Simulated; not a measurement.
# Calculated records

```
Quasi-harmonic thermodynamics of TiCo (Pm-3m)
1.0
     2.98547    0.00000    0.00000
     0.00000    2.98547    0.00000
     0.00000    0.00000    2.98547
Ti Co
1 1
Direct
  0.00000 0.00000 0.00000
  0.50000 0.50000 0.50000
# method: DFT PBE, scalar-relativistic, plane waves, PAW
# program: unnamed code
# settings of one run: cutoff 487.2 eV, 16×16×16 k-mesh, Gaussian occupations, smearing width 0.15 eV, collinear spin, search for lower states off, highest temperature 900 K, 2×2×2 q-mesh, PAW set soft 2, starting moments 0 1.07 μB
# cost: 6 runs, 73 min in all on 4 threads of Arm Neoverse V1, shared host (the runs of this entry)
# notes: The run is spin-polarised, with a total moment of 0.87 μB a cell (absolute 1.10). The program’s warnings: thermal expansion settings. C_P at room temperature is 96 % of the classical 3R an atom. In this metal the study includes the electrons’ free energy, which adds a term that grows with temperature, so the heat capacities need not level off at 3R.
# settings of these figures: PBE, 487.2 eV, k 16×16×16, q 2×2×2
# volume expansion coefficient at 298 K: 23.82 1e-6/K
# C_P at 298 K: 23.91 J/mol-atom/K
# entropy at 298 K: 29.36 J/mol-atom/K
# isothermal bulk modulus at 298 K: 158.5 GPa
# Grüneisen parameter at 298 K: 1.288
# volume at 298 K: 13.42 Å³/atom
# principal linear expansion coefficients at 298 K: 7.941, 7.941, 7.941 1e-6/K
```

[Logs are printed without paths, hosts, clocks, repeated set-up lines and the standing remarks that a program may print on its own settings, such as how far it seeks lower states.]

[Hosts, paths, dates, database ids (printed as entryN), source tags and the programs' standing remarks are cut or masked in the printed files.]

[A step with changed settings may run another functional than the one named; its input shows which.]
